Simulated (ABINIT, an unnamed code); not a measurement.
## Tb: heat capacity C_V against temperature, fitted and tested on a withheld row

System: Tb, 2 Tb in the cell, space group P6_3/mmc. Cell as run: a = 3.619, b = 3.619, c = 5.682 Å, angles 90.0, 90.0, 120.0°, 2 atoms.

Method: DFT PBE, scalar-relativistic, plane waves, PseudoDojo norm-conserving, 4f in core pseudopotentials (ABINIT 10.8.3). Settings shared by all rows: cutoff 21 Ha, 9×9×6 k-mesh, nonlocal form Legendre, Gaussian occupations, smearing width 0.01 Ha, 3×3×2 q-mesh, DOS mesh 14×14×8. The files freeze the 4f shell of Tb into the core, so its moment is left out. The base run prints -0.62 GPa, mostly the error of a finite basis; the relaxation, with a smoothed and higher cutoff, had brought the cell to rest. These are harmonic frequencies at zero temperature: anharmonic shifts and linewidths and thermal expansion are left out. Spin-orbit coupling is left out, which can matter for the heavy elements here. The 4f electrons are frozen in the core as for a trivalent ion, so their moments and any magnetic order are left out. Electron-phonon sums were run after this but are left out, since no second program bore their λ out within 30 %; a λ that a log prints is not taken as a result.

Harmonic thermodynamic functions per atom, summed over the density of states scaled to three modes an atom; melting is ignored.

The table, with one value held back:

| temperature (K) | heat capacity C_V (J/mol-atom/K) |
| --- | --- |
| 0 | 0.00 |
| 50 | 16.99 |
| 100 | 22.51 |
| 200 | 24.30 |
| 300 | ? |
| 400 | 24.78 |
| 500 | 24.84 |
| 600 | 24.87 |
| 700 | 24.89 |
| 800 | 24.90 |
| 900 | 24.91 |
| 1000 | 24.92 |

**Question.** Fit the rows given and predict the heat capacity C_V at temperature = 300 K.

**Law.** At high temperature the harmonic heat capacity approaches 3R as C_V = 3R (1 − Θ²/20T² + b/T⁴), a parabola in 1/T², with Θ the second-moment Debye temperature. Only rows above 0.85 × 3R are used. In symbols, C_V = c0 + c1 w + c2 w², w = 10⁴/T², with heat capacity C_V in J/mol-atom/K.

**Fit.** Least squares on 9 rows gives c0 = 24.9433, c1 = -2.6198 and c2 = 0.18653.

| temperature (K) | w | computed | fit | computed − fit |
| --- | --- | --- | --- | --- |
| 100 | 1 | 22.51 | 22.510 | 0.000 |
| 200 | 0.25 | 24.30 | 24.300 | 0.000 |
| 400 | 0.0625 | 24.78 | 24.780 | 0.000 |
| 500 | 0.04 | 24.84 | 24.839 | 0.001 |
| 600 | 0.027778 | 24.87 | 24.871 | -0.001 |
| 700 | 0.020408 | 24.89 | 24.890 | 0.000 |
| 800 | 0.015625 | 24.90 | 24.902 | -0.002 |
| 900 | 0.012346 | 24.91 | 24.911 | -0.001 |
| 1000 | 0.01 | 24.92 | 24.917 | 0.003 |

The intercept, 24.94, stands against 3R = 24.94 J/(mol K). From the linear term, Θ = √(−20 × 10⁴ c1 / c0) = 145 K.

**Prediction.** At temperature = 300 K, w = 0.11111, so the law predicts 24.655 J/mol-atom/K. The computed value is 24.65 J/mol-atom/K, within one unit of its last digit of the prediction. The row lies between fitted rows, so this is an interpolation. The miss is of the size of the rounding of the printed values.

Measured cost of this study's runs, whether or not they are used above (ABINIT, PBE, Tb, 2 atoms, k-mesh 9×9×6, cutoff 21 Ha), on shared hosts:

| run | q-mesh | hardware | wall time |
| --- | --- | --- | --- |
| single point | – | 4 MPI ranks of Intel Xeon Platinum 8259CL at 2.50GHz (Skylake/Cascade Lake) | 27 s |
| phonons by linear response | 3×3×2 | 4 MPI ranks of Intel Xeon Platinum 8259CL at 2.50GHz (Skylake/Cascade Lake) | 45 min |
| phonon density of states | 3×3×2 | 1 thread of Intel Xeon Platinum 8259CL at 2.50GHz (Skylake/Cascade Lake) | 0.8 s |

Each time is that of one step. Some steps read the files of earlier runs, which need not all be listed here.

[Hosts, paths, dates, database ids (printed as entryN), source tags and the programs' standing remarks are cut or masked in the printed files.]
